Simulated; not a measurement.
# C (Fd-3m): Zr_C, q = 0, part 2 of 2

Aim: the structure, spin and electronic states of Zr_C in C (Fd-3m) with charge 0. The model is a cell of 128 host atoms with 1 C taken out and 1 Zr put in.

Plane-wave PAW DFT, PBEsol; relaxation and single points of a defect supercell.

So far: The starting structure; Relaxation, PBEsol.

**3. Single point on the relaxed structure**

Level of this step: plane-wave PAW DFT, PBEsol; single point of a neutral defect supercell on the structure relaxed with PBEsol; PAW set soft_1.

Defect states can disperse in a cell of this size, so the energy is taken again at a 2×2×2 shifted mesh, on the relaxed structure. This run also reports how far each state near the gap is spread.

The sampling is now a 2×2×2 shifted mesh.

Input file q0.point/input.yaml:

```yaml
crystal:
  checkpoint: "../q0.relax.run"
  host: checkpoint
basis:
  ecutwfc: 420
  xc_grid: 2
hamiltonian:
  xc: pbesol
  pseudopotentials: { kind: paw, paw: { folder: soft_1 }, xc_functional: pbe }
kpoints:
  mp_grid: { grid: [2, 2, 2], shift: [0.5, 0.5, 0.5] }
scf:
  occupations: { method: fermi_dirac, width: 0.01 }
  max_iter: 60
output:
  forces: true
  eigenvalues: true
  charged_corrections:
    epsilon: 5.87
    static_epsilon: 5.87
    defect_position: [0.5, 0.5, 0.5]
  eigenstates: { localisation: true }
  populations: true
  band_densities: [{ bands: [v1, v1] }, { bands: [c1, c1] }]
  write_density: true
  write_potential: true
  volumetric_format: npy
  elf: true
checkpoint:
  read: "../q0.relax.run"
  write: "../q0.point.run"
  compress: false
  write_wavefunctions: false
  write_every: 100000
```

On the command line:

```bash
$ dft run input.yaml --threads 4 --pin off --max-ram 7536MiB --backend cpu --events-out ev --progress --plain --runs-dir out
```

Numbers of over 12 decimals in the logs are rounded to 6 here.

What it wrote:

```text
[...]
Warning: at least one further symmetry operation maps every atom of the structure, as the run holds it, onto an atom to within 1.66e-5 (fractional), and is not used: to satisfy it, and what else the atoms miss by up to 2.00e-5, twice [...]
crystal.checkpoint: the structure is that of <dir>, a `relax` run, at its step 10: its result, under pbesol at a charge of 0 e; 128 atoms read, 0 with a starting moment; crystal.structure_sha256 for this input is
[...]
Crystal: 128 atoms, lattice volume = 718.100 Å³
Basis set: ecut = 420 eV, 14163 PW (Γ), exchange–correlation on 144×144×144 points (8 copies of the dense FFT grid, shifted against one another)
Bands: 388, of which v1, the nominal top of the filled ones, is band 260 counted from 1 (259 counted from 0)
Symmetry: 1 space group operations
[...]
k-points: 4 of 8 (time reversal used)
[...]
iter 1 solved again at ethr=6.34e-6 eV; its pass at ethr=3.10e-3 eV (dr2=3.29e-2 eV) is discarded
[...]
SCF iter   6: F=-35441.944358 eV  HF=-35441.944358 eV  |F-HF|=1.82e-8  |Δ(HF+E_count)|=   4.88e-7  Δρ=2.76e-6  dr2=4.45e-8  ethr=1.92e-11  ⟨swp⟩=14.0  Hψ=11504  notcnv=0
SCF 1 converged in 6 iterations: F = -35441.944358 eV  dr2 = 4.45e-8
[...]
SCF converged after 6 iterations
Free energy (F): -35441.944358 eV
[...]
Internal energy: -35441.944358 eV  (E = F + TS)
E sigma→0 (E₀):  -35441.944358 eV
Fermi energy:    16.254186 eV
[...]
--- Forces (eV/Å), atoms counted from 1 ---
  atom   1  C      0.03346518     0.03374058     0.03251404
  atom   2  C     -0.03556212    -0.03601172    -0.03497086
  [... 50 atoms left out ...]
  atom  53  C      0.12986973     0.02825819     0.03011681
  atom  54  C     -0.13001679     0.05217450     0.05109691
  [... 23 atoms left out ...]
  atom  78  C      0.05067121    -0.13612025     0.05050710
  [... 4 atoms left out ...]
  atom  83  C      0.02772993     0.03109055     0.13030269
  atom  84  C      0.05124118     0.05147697    -0.13298321
  atom  85  Zr    -0.14638759    -0.14252910    -0.14277966
  atom  86  C     -0.07061019    -0.06890351    -0.06983763
  atom  87  C      0.05229475     0.05291717    -0.00419820
  [... 5 atoms left out ...]
  atom  93  C      0.05288551    -0.00402357     0.05298042
  [... 23 atoms left out ...]
  atom 117  C     -0.00438947     0.05224058     0.05182860
  [... 11 atoms left out ...]
  max |Σ_I F_I| component: 7.38e-5 eV/Å
--- Band table (eV) ---
[...]
[... further k-points left out ...]
--- Löwdin populations: 128 sites ---
  site symbol       q [e]
     0      C      3.9872
     1      C      3.9881
  [... 50 atoms left out ...]
    52      C      3.9899
    53      C      4.1404
  [... 23 atoms left out ...]
    77      C      4.1404
  [... 4 atoms left out ...]
    82      C      3.9899
    83      C      4.1404
    84     Zr     11.2740
    85      C      4.2533
    86      C      3.9808
  [... 5 atoms left out ...]
    92      C      3.9808
  [... 23 atoms left out ...]
   116      C      3.9808
  [... 11 atoms left out ...]
  spilling = 0.003296 (of n_electrons = 520.000000)
--- Band densities, each state counted as filled ---
  window                                       electrons  max residual (eV)  cut levels
  bands: [v1, v1]                               2.000000             3.0e-9           1
  bands: [c1, c1]                               2.000000             3.1e-4           1
```

The job ended after 1.8 min (4 threads of Arm Neoverse V2, shared host; peak memory 4.8 GiB).

Under PBEsol at a 2×2×2 shifted mesh the largest force component on this structure is 0.21 eV/Å, so it isn't at rest in these settings.

States next to the filling edge at the first k-point, on the run's own zero (eigenstates.tsv). The participation number counts the atoms that a state is spread over, of 128; bands count from 0.

```csv
spin,band,energy (eV),occupation,participation,largest share on,share
both,254,13.306,2.00,24.2,Zr85,0.11
both,255,13.423,2.00,101.6,C84,0.03
both,256,13.423,2.00,101.6,C78,0.03
both,257,13.966,2.00,9.6,C86,0.29
both,258,14.407,2.00,11.0,C84,0.21
both,259,14.407,2.00,11.0,Zr85,0.19
both,260,17.887,0.00,8.3,Zr85,0.33
both,261,17.887,0.00,8.3,Zr85,0.33
both,262,18.300,0.00,96.5,Zr85,0.04
both,263,18.300,0.00,96.5,Zr85,0.04
both,264,18.368,0.00,113.1,C127,0.02
```

Under PBEsol at the first k-point of a 2×2×2 shifted mesh, the highest filled state is spread over 11 of 128 atoms, and the lowest empty one, 3.48 eV above it, is spread over 8 of 128 atoms.

Valence electrons by atom (Löwdin), nearest atoms first, with the excess over far atoms of the same element, which can also hold differences between inequivalent host sites (the log counts sites from 0):

```csv
atom,distance from the centre (Å),electrons,excess
Zr85,0.45,11.274,-
C86,1.66,4.253,0.265
C54,1.96,4.140,0.153
C84,1.96,4.140,0.153
C78,1.96,4.140,0.153
C93,2.52,3.981,-0.007
C87,2.52,3.981,-0.007
C117,2.52,3.981,-0.007
```

Smooth density of the highest filled band in the ac plane at fractional y = 0.500, through the centre, with atoms of C and Zr within 0.45 Å of it.

Values in units of 1e-2 Å⁻³, 13 rows by 16 columns, each cell a mean:
```
2.0 0.7 0.0 0.0 0.0 0.0 0.0 0.2 0.3 0.1 0.1 0.0 0.1 0.0 0.1 0.3
0.6 0.7 0.9 0.3 0.1 0.1 0.0 0.0 0.2 0.2 0.0 0.0 0.1 0.1 0.0 0.1
0.1 1.0 2.8 2.5 0.4 0.4 0.1 0.1 0.1 0.1 0.1 0.1 0.0 0.1 0.1 0.1
0.2 0.1 0.2 0.9 2.1 0.4 0.0 0.1 0.3 0.1 0.0 0.0 0.1 0.0 0.0 0.1
0.1 0.1 0.2 1.0 0.8 2.4 1.2 0.2 0.1 0.1 0.0 0.0 0.0 0.1 0.0 0.1
0.4 0.5 1.1 0.8 0.7 6.9 8.4 2.7 0.1 0.1 0.1 0.2 0.1 0.1 0.2 0.2
0.4 0.2 0.8 1.3 0.4 0.8 3.2 6.1 2.1 0.5 0.1 0.2 0.2 0.1 0.2 0.3
0.0 0.0 0.0 0.1 0.2 0.1 0.9 3.5 6.5 5.7 0.7 0.0 0.1 0.1 0.0 0.0
0.0 0.0 0.0 0.1 0.1 0.1 0.1 0.2 2.9 7.5 1.8 0.4 0.4 0.2 0.0 0.0
0.1 0.0 0.0 0.1 0.3 0.1 0.1 0.5 0.6 0.7 0.8 1.9 1.2 0.2 0.0 0.0
0.1 0.0 0.0 0.0 0.1 0.0 0.0 0.6 1.6 0.6 0.8 0.5 2.3 2.2 0.2 0.0
0.0 0.0 0.0 0.0 0.0 0.0 0.0 0.1 0.6 0.8 0.1 0.1 1.0 1.9 0.4 0.3
0.5 0.1 0.0 0.1 0.0 0.0 0.0 0.2 0.5 0.2 0.1 0.2 0.1 0.2 0.9 2.0
```
Columns run along a (10.1 Å), rows up along c (10.1 Å). Atoms in or near the plane, at fractional coordinates: C at (0.00, 0.00), C at (0.00, 0.25), C at (0.00, 0.50), C at (0.00, 0.75), C at (0.25, 0.00), C at (0.25, 0.25), C at (0.24, 0.50), C at (0.24, 0.76), C at (0.50, 0.00), C at (0.50, 0.24), Zr at (0.48, 0.48), C at (0.50, 0.75), C at (0.75, 0.00), C at (0.76, 0.24) and more.

Smooth density of the lowest empty band in the ac plane at fractional y = 0.500, through the centre, with atoms of C and Zr within 0.45 Å of it.

Ten steps, logarithmic in the rise over the least value, from '_' (0.00 Å⁻³) to '@' (0.17 Å⁻³), each cell a mean:
```
__..________........____....::----....__..::::..________
__....______....______....::::..::::............________
__......______....______..::----::......________________
____::::______........____..--==--..________________....
..__::::..__....__............::--::........________..::
..____..____::--::........::----::::..::::::..______..::
....____..__::----------..--++++==..__..::::::..____....
..::..__..::..::::--==++==----++==::..__......____....__
__::--....----::....==####**==::::::::......::..........
..::====..--++--::----##@@%%**==::..--==--..----::..::::
::::==++----++==::++****@@@@##++==::--++++--::==--::..--
--::::====----==::**%%@@%%@@%%####++::==++--..::--::..::
......::::::::::..==##@@@@@@@@@@@@##++::--::....::::::..
________....::::::::++%%@@@@%%%%@@%%**==::....____......
____..______..::==--::++##@@@@**++****++--......________
__......__......--++==::==**##**--::------......________
........____::::..--==--..::------::..::--::__....____..
..........::------..::--::::--====--::--==--............
..____....::--::::::__..::::--++++==::..::::..______....
__________..::::..______..::--::----::..________________
____________......______..::====--..............________
______________........____..--++++--..______::::::..____
______________........____....::----::....____..........
..__________......________..::--..____........__________
```
Columns run along a (10.1 Å), rows up along c (10.1 Å). Atoms in or near the plane, at fractional coordinates: C at (0.00, 0.00), C at (0.00, 0.25), C at (0.00, 0.50), C at (0.00, 0.75), C at (0.25, 0.00), C at (0.25, 0.25), C at (0.24, 0.50), C at (0.24, 0.76), C at (0.50, 0.00), C at (0.50, 0.24), Zr at (0.48, 0.48), C at (0.50, 0.75), C at (0.75, 0.00), C at (0.76, 0.24) and more.

ELF in the ac plane at fractional y = 0.500, through the centre, with atoms of C and Zr within 0.45 Å of it. It is the smooth field of the valence electrons, not physical close to the nuclei.

Values, 13 rows by 16 columns, each cell a mean:
```
0.56 0.55 0.20 0.41 0.55 0.56 0.21 0.42 0.54 0.56 0.22 0.42 0.53 0.56 0.23 0.42
0.67 0.62 0.42 0.35 0.66 0.65 0.37 0.32 0.67 0.65 0.36 0.30 0.67 0.65 0.36 0.32
0.68 0.67 0.79 0.50 0.67 0.66 0.79 0.56 0.68 0.66 0.79 0.56 0.68 0.66 0.79 0.54
0.42 0.54 0.27 0.44 0.47 0.52 0.33 0.45 0.41 0.56 0.33 0.46 0.41 0.56 0.34 0.45
0.72 0.64 0.22 0.38 0.63 0.53 0.12 0.26 0.73 0.66 0.28 0.26 0.71 0.67 0.24 0.28
0.73 0.61 0.74 0.53 0.67 0.53 0.44 0.46 0.59 0.68 0.73 0.57 0.71 0.62 0.75 0.56
0.35 0.59 0.51 0.44 0.39 0.42 0.45 0.53 0.63 0.44 0.53 0.47 0.34 0.63 0.50 0.46
0.74 0.65 0.16 0.29 0.72 0.62 0.26 0.52 0.57 0.34 0.10 0.29 0.74 0.65 0.16 0.28
0.70 0.60 0.66 0.51 0.70 0.61 0.63 0.43 0.44 0.53 0.50 0.45 0.68 0.61 0.66 0.50
0.39 0.68 0.63 0.48 0.38 0.67 0.61 0.52 0.39 0.65 0.60 0.56 0.39 0.69 0.63 0.49
0.69 0.60 0.15 0.34 0.69 0.61 0.15 0.39 0.64 0.59 0.23 0.33 0.60 0.66 0.18 0.34
0.67 0.61 0.52 0.41 0.67 0.61 0.52 0.39 0.65 0.62 0.47 0.36 0.64 0.64 0.50 0.40
0.54 0.70 0.74 0.51 0.54 0.70 0.74 0.52 0.55 0.70 0.75 0.53 0.55 0.70 0.74 0.52
```
Columns run along a (10.1 Å), rows up along c (10.1 Å). Atoms in or near the plane, at fractional coordinates: C at (0.00, 0.00), C at (0.00, 0.25), C at (0.00, 0.50), C at (0.00, 0.75), C at (0.25, 0.00), C at (0.25, 0.25), C at (0.24, 0.50), C at (0.24, 0.76), C at (0.50, 0.00), C at (0.50, 0.24), Zr at (0.48, 0.48), C at (0.50, 0.75), C at (0.75, 0.00), C at (0.76, 0.24) and more.

From the caveats of place-levels on the PBEsol run of this state at a 2×2×2 shifted mesh, each cut to its opening words:

- charge 0: its alignment with the host at atomic sites is doubtful: the mean over the far sites moves by +0.0512 eV from their farther parts to their nearer, more than [...]

**4. Results**

| Property | Result |
| --- | --- |
| charge | 0 |
| total moment | none, the run has no spin polarisation |
| energy gained in the first finished relaxation of this state as set up | 29.82 eV, from the randomly displaced start |
| largest displacement from the ideal sites | 0.45 Å |
| neighbours of Zr85 | C 1.88, C 1.88, C 1.88, C 2.11, C 2.24, C 2.24, C 2.24 Å |
| move of Zr85 off its site | 0.45 Å |
| highest filled state at the first k-point | spread over 11 of 128 atoms |
| lowest empty state at the first k-point | 3.48 eV above it, spread over 8 of 128 atoms |

At charge 0 the cell relaxes by 29.82 eV from its start (a figure that depends in part on that start) in its first finished relaxation; after the last one (PBEsol) atoms stand up to 0.45 Å from the ideal sites; at the first k-point the highest filled state is spread over 11 of 128 atoms and the lowest empty one lies 3.48 eV above it. place-levels (PBEsol) holds charge 0 at 0 μB, and puts (+1/0) at 0.20 eV and (0/−1) at 4.02 eV (with band filling) above the valence top, with a gap of 4.02 eV. The energy fell by 29.824 eV from the randomly displaced start; against the sites as typed, Zr85 ends farthest off, by 0.45 Å, once the mean shift is taken out. Keep in mind: PBEsol makes the gap too small and tends to spread out bound carriers; force components of up to 0.21 eV/Å remain in a run at the final settings.

[Logs are printed without paths, hosts, clocks, repeated set-up lines and the standing remarks that a program may print on its own settings, such as how far it seeks lower states.]

[Hosts, paths, dates, database ids (printed as entryN), source tags and the programs' standing remarks are cut or masked in the printed files.]

[A defect's name tells the site on which it was built; relaxed atoms can leave that site.]

[For some hosts the program warned that the k-mesh of the response run may be too coarse for force constants and the static dielectric constant; such warnings are not shown here.]
